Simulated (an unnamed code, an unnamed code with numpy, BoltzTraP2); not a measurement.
# Band extrema and thermoelectric coefficients of ZnCdSe2, part 3 of 4

Wanted: the gap, valleys, effective masses and constant-relaxation-time transport of ZnCdSe2.

unnamed code; DFT PBEsol, scalar-relativistic, plane waves, PAW.

So far, gap on the ground-state mesh (eV): step 2 (a first look on a coarse mesh) 0.510; step 3 (relaxation) 0.629; step 4 (tight relaxation) 0.629. The relaxed cell has a = 4.129, c = 20.431 Å (conventional setting).

**6. Curvature at the band edges**

Central differences along 13 directions give the curvature at each extremum. Two step lengths are used, which the caption names.

The input, input.yaml:

```yaml
crystal:
  lattice:
    - [2.064653534, 1.1920282736, 6.8104820367]
    - [-2.064653534, 1.1920282736, 6.8104820367]
    - [0.0, -2.3840565472, 6.8104820367]
  atoms:
    - { symbol: Zn, position: [0.5005948253, 0.5005948253, 0.5005948253] }
    - { symbol: Cd, position: [0.9981002981, 0.9981002981, 0.9981002981] }
    - { symbol: Se, position: [0.8697771911, 0.8697771911, 0.8697771911] }
    - { symbol: Se, position: [0.3815276856, 0.3815276856, 0.3815276856] }
kpoints:
  mp_grid: { grid: [12, 12, 12] }
hamiltonian:
  xc: pbesol
scf:
  occupations: { method: gaussian, width: 0.01 }
  n_extra_bands: 10
output:
  eigenvalues: true
  eigenstates:
    kpoints:
      - [0.0, 0.0, 0.0]
      - [0.002628799, -0.002628799, 0.0]
      - [0.001517738, 0.001517738, -0.003035475]
      - [0.008671375, 0.008671375, 0.008671375]
      - [0.002932044, -0.000785639, -0.002146405]
      - [0.000785639, -0.002932044, 0.002146405]
      - [0.007990429, 0.004272747, 0.006131588]
      - [-0.004272747, -0.007990429, -0.006131588]
      [... 98 more points cut here ...]
checkpoint:
  read: start.run
  write: ck
  compress: false
  write_wavefunctions: false
  write_every: 100000
```

On the command line:

```sh
$ dft run input.yaml --threads 2 --pin off --max-ram 5120MiB --backend cpu --events-out ev --progress --plain --runs-dir out
```

Numbers of over 12 decimals in the logs are rounded to 6 here.

What it wrote:

```text
[...]
Crystal: 4 atoms, lattice volume = 100.569 Å³
Basis set: ecut = 420 eV, 1925 PW (Γ), FFT grids on a1−a3, a2−a3, a3
Bands: 42, of which v1, the nominal top of the filled ones, is band 32 counted from 1 (31 counted from 0)
Symmetry: 6 space group operations
[...]
k-points: 189 of 1728 (time reversal used)
[...]
SCF iter   2: F=-22315.767497 eV  HF=-22315.767497 eV  |F-HF|=1.46e-11  |Δ(HF+E_count)|=   4.29e-8  Δρ=2.60e-7  dr2=3.70e-11  ethr=1.00e-12  ⟨swp⟩=5.5  Hψ=27468  notcnv=0
SCF 1 converged in 2 iterations: F = -22315.767497 eV  dr2 = 3.70e-11
[...]
SCF converged after 2 iterations
Free energy (F): -22315.767497 eV
[...]
Internal energy: -22315.767497 eV  (E = F + TS)
E sigma→0 (E₀):  -22315.767497 eV
Fermi energy:    7.604802 eV
[...]
--- Band table (eV; the first three rows and the last of 189) ---
  k-point 0: bands = [... 28 lower, 6.2966, 7.0973, 7.2904, 7.2904, 7.9191, 9.6888, 12.8970, 12.9110, ... 6 higher]
  k-point 1: bands = [... 28 lower, 6.2277, 6.6370, 7.0664, 7.1889, 8.5695, 10.0379, 12.7015, 13.0384, ... 6 higher]
  k-point 2: bands = [... 28 lower, 5.7509, 6.0504, 6.8582, 6.9292, 9.3966, 10.6979, 12.3535, 12.9202, ... 6 higher]
  k-point 188: bands = [... 28 lower, 6.4911, 6.4911, 7.0234, 7.0234, 9.2619, 10.0493, 12.5239, 13.2191, ... 6 higher]
```

The job ended after 32 s (2 threads of Intel Xeon Platinum 8259CL at 2.50GHz (Skylake/Cascade Lake), shared host; peak memory 0.83 GiB).

Numbers from this step:

| Property | Result |
| --- | --- |
| gap | 0.6287 eV |
| least direct gap at the extrema | 0.6287 eV |

Principal masses from central differences at 0.008 and 0.03 1/Å; none where several bands meet, where no mass tensor could be fitted or where the gap at the point is too small for a parabola. Band extrema:

```csv
band,point,k1,k2,k3,valleys in the zone,degeneracy,E - E_VBM (eV),direct gap there (eV),m1 (m_e),m2 (m_e),m3 (m_e),DOS mass of one valley (m_e),conductivity mass (m_e),non-parabolicity (1/eV)
conduction,Γ,0,0,0,1,1,0.6287,0.6287,0.0635,0.0635,0.0738,0.0668,0.0666,1.4
valence,Γ,0,0,0,1,2,0,0.6287,-,-,-,-,-,-
```

Cartesian directions of the cell. Directional masses, by row:

```
      band  point  branch from the edge  offset from the edge (eV)  m along 100 (m_e)  m along 010 (m_e)  m along 001 (m_e)  m along 110 (m_e)  m along 101 (m_e)  m along 011 (m_e)  m along 111 (m_e)
conduction      Γ                     1                          0             0.0635             0.0635             0.0739             0.0635             0.0683             0.0683             0.0666
   valence      Γ                     1                          0               0.92              0.919               1.49               0.92               1.19               2.87              0.775
   valence      Γ                     2                          0             0.0628             0.0628               1.49             0.0628              0.121              0.114             0.0956
```

Band alignment, in eV, zero at the valence-band maximum:

```
              energy (eV)
conduction Γ         0.63
   valence Γ         0.00
   valence Γ         0.00
```

The refined gap is 0.629 eV, within a few meV of the value on the ground-state mesh.

**7. Boltzmann transport at constant relaxation time**

The bands are interpolated by star functions and summed on a fine mesh. With rigid bands and one relaxation time τ, the Seebeck coefficient is free of τ and the conductivities scale with it.

This step: DFT PBEsol, scalar-relativistic, plane waves, PAW (unnamed code with numpy post-processing).

Numbers from this step:

| Quantity | Value |
| --- | --- |
| hole density-of-states mass at 300 K | 1.42 m_e, all valleys |
| electron density-of-states mass at 300 K | 0.076 m_e, all valleys; rough where light |
| gap used | 0.6287 eV |

Rigid bands, constant relaxation time; rows that the mesh does not resolve are left out; y agrees with x. Transport, by row, the first 40 of 42 rows:

```
T (K)  doping (cm^-3, + holes)  mu - E_VBM (eV)  S x (uV/K)  S z (uV/K)  sigma/tau x (1/(Ω m s))  sigma/tau z (1/(Ω m s))  kappa_e/tau x (W/(m K s))  kappa_e/tau z (W/(m K s))  S² sigma/tau x (W/(m K² s))  S² sigma/tau z (W/(m K² s))  R_H, B along z (cm³/C)  Lorenz number (1e-8 V²/K²)  conductivity mass (m_e)  minority/majority carriers  mean S with tau ~ 1/DOS (uV/K)
  300                 -3.00e20            1.581       -12.7       -11.6                  3.05e19                  2.71e19                    2.23e14                    1.98e14                       4.95e9                       3.66e9                 -0.0202                        2.44                    0.288                    3.90e-28                             2.2
  300                 -1.00e20            1.233       -18.5       -18.6                  1.48e19                  1.35e19                    1.08e14                    9.87e13                       5.05e9                       4.66e9                 -0.0619                        2.43                    0.196                    8.20e-22                             0.6
  300                 -3.00e19           0.9697       -30.8       -31.5                  6.38e18                  5.78e18                    4.59e13                    4.15e13                       6.05e9                       5.75e9                  -0.209                         2.4                    0.137                    7.20e-17                            -6.5
  300                 -1.00e19           0.8165       -55.5       -54.9                  2.70e18                  2.44e18                    1.87e13                    1.70e13                       8.32e9                       7.36e9                  -0.628                        2.31                    0.108                    8.10e-14                           -21.9
  300                 -3.00e18           0.7158      -104.3      -103.7                  9.54e17                  8.71e17                    6.07e12                    5.52e12                      1.04e10                       9.38e9                   -2.09                        2.12                   0.0912                    1.30e-11                           -59.8
  300                  1.00e17           0.1564       744.3       744.2                  5.69e15                  1.73e15                    2.96e10                    1.03e10                       3.15e9                       9.59e8                    88.3                        1.77                    0.645                     6.10e-8                           692.9
  300                  1.00e18           0.0967         546         546                  5.69e16                  1.73e16                    2.96e11                    1.03e11                      1.70e10                       5.16e9                    8.81                        1.77                    0.645                    6.10e-10                           494.8
  300                  3.00e18           0.0679       451.6       451.7                  1.71e17                  5.19e16                    8.90e11                    3.09e11                      3.48e10                      1.06e10                    2.92                        1.77                    0.645                    6.70e-11                           400.7
  300                  1.00e19           0.0355       348.7       349.4                  5.69e17                  1.73e17                    2.98e12                    1.04e12                      6.92e10                      2.11e10                   0.864                        1.78                    0.645                    5.70e-12                             299
  300                  3.00e19           0.0033       256.5       258.6                  1.71e18                  5.15e17                    9.06e12                    3.17e12                      1.12e11                      3.45e10                   0.277                         1.8                    0.645                    5.50e-13                           209.3
  300                  1.00e20          -0.0405       160.8       168.1                  5.63e18                  1.69e18                    3.15e13                    1.12e13                      1.46e11                      4.77e10                   0.075                        1.91                    0.653                    3.00e-14                           118.2
  300                  3.00e20          -0.1006        89.5       108.5                  1.55e19                  4.92e18                    9.85e13                    3.65e13                      1.24e11                      5.79e10                  0.0214                        2.17                    0.707                    9.80e-16                            48.9
  300                  1.00e21          -0.2077        52.1        73.7                  4.02e19                  1.76e19                    2.91e14                    1.27e14                      1.09e11                      9.56e10                 0.00532                        2.41                    0.863                    4.70e-18                            17.7
  600                 -3.00e20            1.574       -25.8       -23.3                  3.03e19                  2.68e19                    4.43e14                    3.88e14                      2.02e10                      1.46e10                 -0.0203                        2.43                     0.29                    2.70e-14                             4.6
  600                 -1.00e20            1.225         -37       -36.9                  1.46e19                  1.34e19                    2.11e14                    1.91e14                      2.00e10                      1.82e10                 -0.0626                         2.4                    0.198                    7.10e-11                             0.1
  600                 -3.00e19           0.9582       -62.4       -62.8                  6.20e18                  5.62e18                    8.52e13                    7.74e13                      2.41e10                      2.22e10                  -0.211                        2.29                    0.141                     4.10e-8                           -17.1
  600                 -1.00e19           0.7993      -106.2      -105.9                  2.56e18                  2.32e18                    3.26e13                    2.97e13                      2.89e10                      2.60e10                  -0.637                        2.13                    0.114                     2.60e-6                           -52.1
  600                 -3.00e18           0.6861      -179.5      -178.8                  8.69e17                  7.90e17                    1.02e13                    9.29e12                      2.80e10                      2.53e10                   -2.13                        1.96                      0.1                     7.90e-5                            -119
  600                 -1.00e18           0.6118      -262.6        -262                  3.04e17                  2.77e17                    3.48e12                    3.13e12                      2.09e10                      1.90e10                   -6.37                         1.9                   0.0957                     9.90e-4                          -199.3
  600                 -1.00e17           0.4895      -424.5      -437.8                  3.49e16                  3.15e16                    1.07e12                    5.87e11                       6.28e9                       6.04e9                   -55.8                        4.49                        -                       0.096                          -383.3
  600                  1.00e17            0.368       274.5       -73.6                  8.94e15                  4.94e15                    2.82e12                    1.63e12                       6.74e8                     26700000                   -57.4                        53.2                        -                       0.097                          -562.8
  600                  1.00e18           0.2541       625.6       634.1                  5.09e16                  1.74e16                    1.02e12                    6.90e11                      1.99e10                       7.00e9                    6.88                        3.82                     0.71                      0.0012                             6.5
  600                  3.00e18           0.1971       540.6       565.6                  1.52e17                  5.12e16                    1.78e12                    8.70e11                      4.43e10                      1.64e10                    2.41                        2.09                    0.716                     1.30e-4                           383.4
  600                  1.00e19            0.134       438.4       465.5                  5.04e17                  1.70e17                    5.46e12                    2.44e12                      9.68e10                      3.69e10                   0.723                        1.89                    0.718                     1.20e-5                           371.3
  600                  3.00e19           0.0749       345.1       373.1                  1.50e18                  5.11e17                    1.63e13                    7.22e12                      1.79e11                      7.11e10                   0.238                        1.89                    0.721                     1.20e-6                           286.6
  600                  1.00e20           0.0048       245.9         276                  4.90e18                  1.70e18                    5.47e13                    2.42e13                      2.96e11                      1.30e11                  0.0688                        1.94                    0.735                     9.60e-8                           188.8
  600                  3.00e20          -0.0726       164.4       197.7                  1.38e19                  5.13e18                    1.65e14                    7.32e13                      3.73e11                      2.00e11                  0.0212                        2.05                    0.775                     7.10e-9                           107.9
  600                  1.00e21          -0.1918        98.8       127.1                  3.90e19                  1.80e19                    5.07e14                    2.41e14                      3.80e11                      2.90e11                  0.0056                        2.18                    0.881                    2.10e-10                            53.2
  900                 -1.00e20            1.211       -55.9       -55.3                  1.43e19                  1.31e19                    3.05e14                    2.74e14                      4.49e10                      4.00e10                 -0.0635                        2.35                    0.203                     4.70e-7                            -2.6
  900                 -3.00e19           0.9385       -92.9       -93.3                  5.93e18                  5.38e18                    1.17e14                    1.06e14                      5.12e10                      4.68e10                  -0.215                        2.19                    0.147                     5.20e-5                           -32.1
  900                 -1.00e19             0.77      -149.5      -149.6                  2.38e18                  2.15e18                    4.41e13                    3.97e13                      5.31e10                      4.82e10                  -0.648                        2.06                    0.123                      0.0014                           -83.7
  900                 -3.00e18           0.6401      -227.6      -229.8                  8.05e17                  7.29e17                    1.77e13                    1.42e13                      4.17e10                      3.85e10                    -2.1                        2.36                    0.111                       0.024                          -163.5
  900                 -1.00e18           0.5564      -273.8      -290.9                  3.36e17                  3.01e17                    1.64e13                    9.67e12                      2.52e10                      2.55e10                   -5.03                        4.85                        -                        0.18                          -238.9
  900                 -1.00e17           0.4945      -233.7        -303                  1.78e17                  1.51e17                    2.44e13                    1.22e13                       9.73e9                      1.39e10                   -8.56                        13.3                        -                        0.83                          -300.5
  900                  1.00e17           0.4795        -198      -291.5                  1.56e17                  1.29e17                    2.72e13                    1.36e13                       6.13e9                      1.09e10                   -9.17                        17.1                        -                        0.83                          -315.8
  900                  1.00e18            0.421        76.3      -128.1                  1.18e17                  7.89e16                    3.53e13                    2.04e13                       6.86e8                       1.29e9                   -6.94                        32.2                        -                        0.19                            -372
  900                  3.00e18           0.3494       424.3       290.1                  1.63e17                  7.72e16                    2.70e13                    2.11e13                      2.93e10                       6.50e9                   -0.17                        20.7                    0.649                        0.03                            -407
  900                  1.00e19           0.2576       479.3         491                  4.52e17                  1.83e17                    1.61e13                    1.19e13                      1.04e11                      4.40e10                   0.577                        4.51                     0.78                      0.0028                          -188.9
  900                  3.00e19           0.1709       402.9       437.5                  1.33e18                  5.28e17                    2.45e13                    1.34e13                      2.15e11                      1.01e11                   0.218                        2.18                    0.798                     3.10e-4                             188
  900                  1.00e20            0.072       304.1       341.5                  4.34e18                  1.76e18                    7.23e13                    3.59e13                      4.02e11                      2.05e11                  0.0653                        1.92                     0.81                     2.60e-5                           227.1
```

Mean of the diagonal. Seebeck coefficient against p-type doping:

| p-type doping (cm^-3) | 300 K (μV/K) | 600 K (μV/K) | 900 K (μV/K) |
| --- | --- | --- | --- |
| 1.0e17 | 744 | 158 | -229 |
| 1.0e18 | 546 | 628 | 8.2 |
| 3.0e18 | 452 | 549 | 380 |
| 1.0e19 | 349 | 448 | 483 |
| 3.0e19 | 257 | 354 | 414 |
| 1.0e20 | 163 | 256 | 317 |
| 3.0e20 | 95.9 | 176 | 230 |
| 1.0e21 | 59.3 | 108 | 147 |

[end of part 3 of 4]

[Launcher and loader lines and one remark on files are left out of these logs.]

[Logs are printed without paths, hosts, clocks, repeated set-up lines and the standing remarks that a program may print on its own settings, such as how far it seeks lower states.]

[Hosts, paths, dates, database ids (printed as entryN), source tags and the programs' standing remarks are cut or masked in the printed files.]
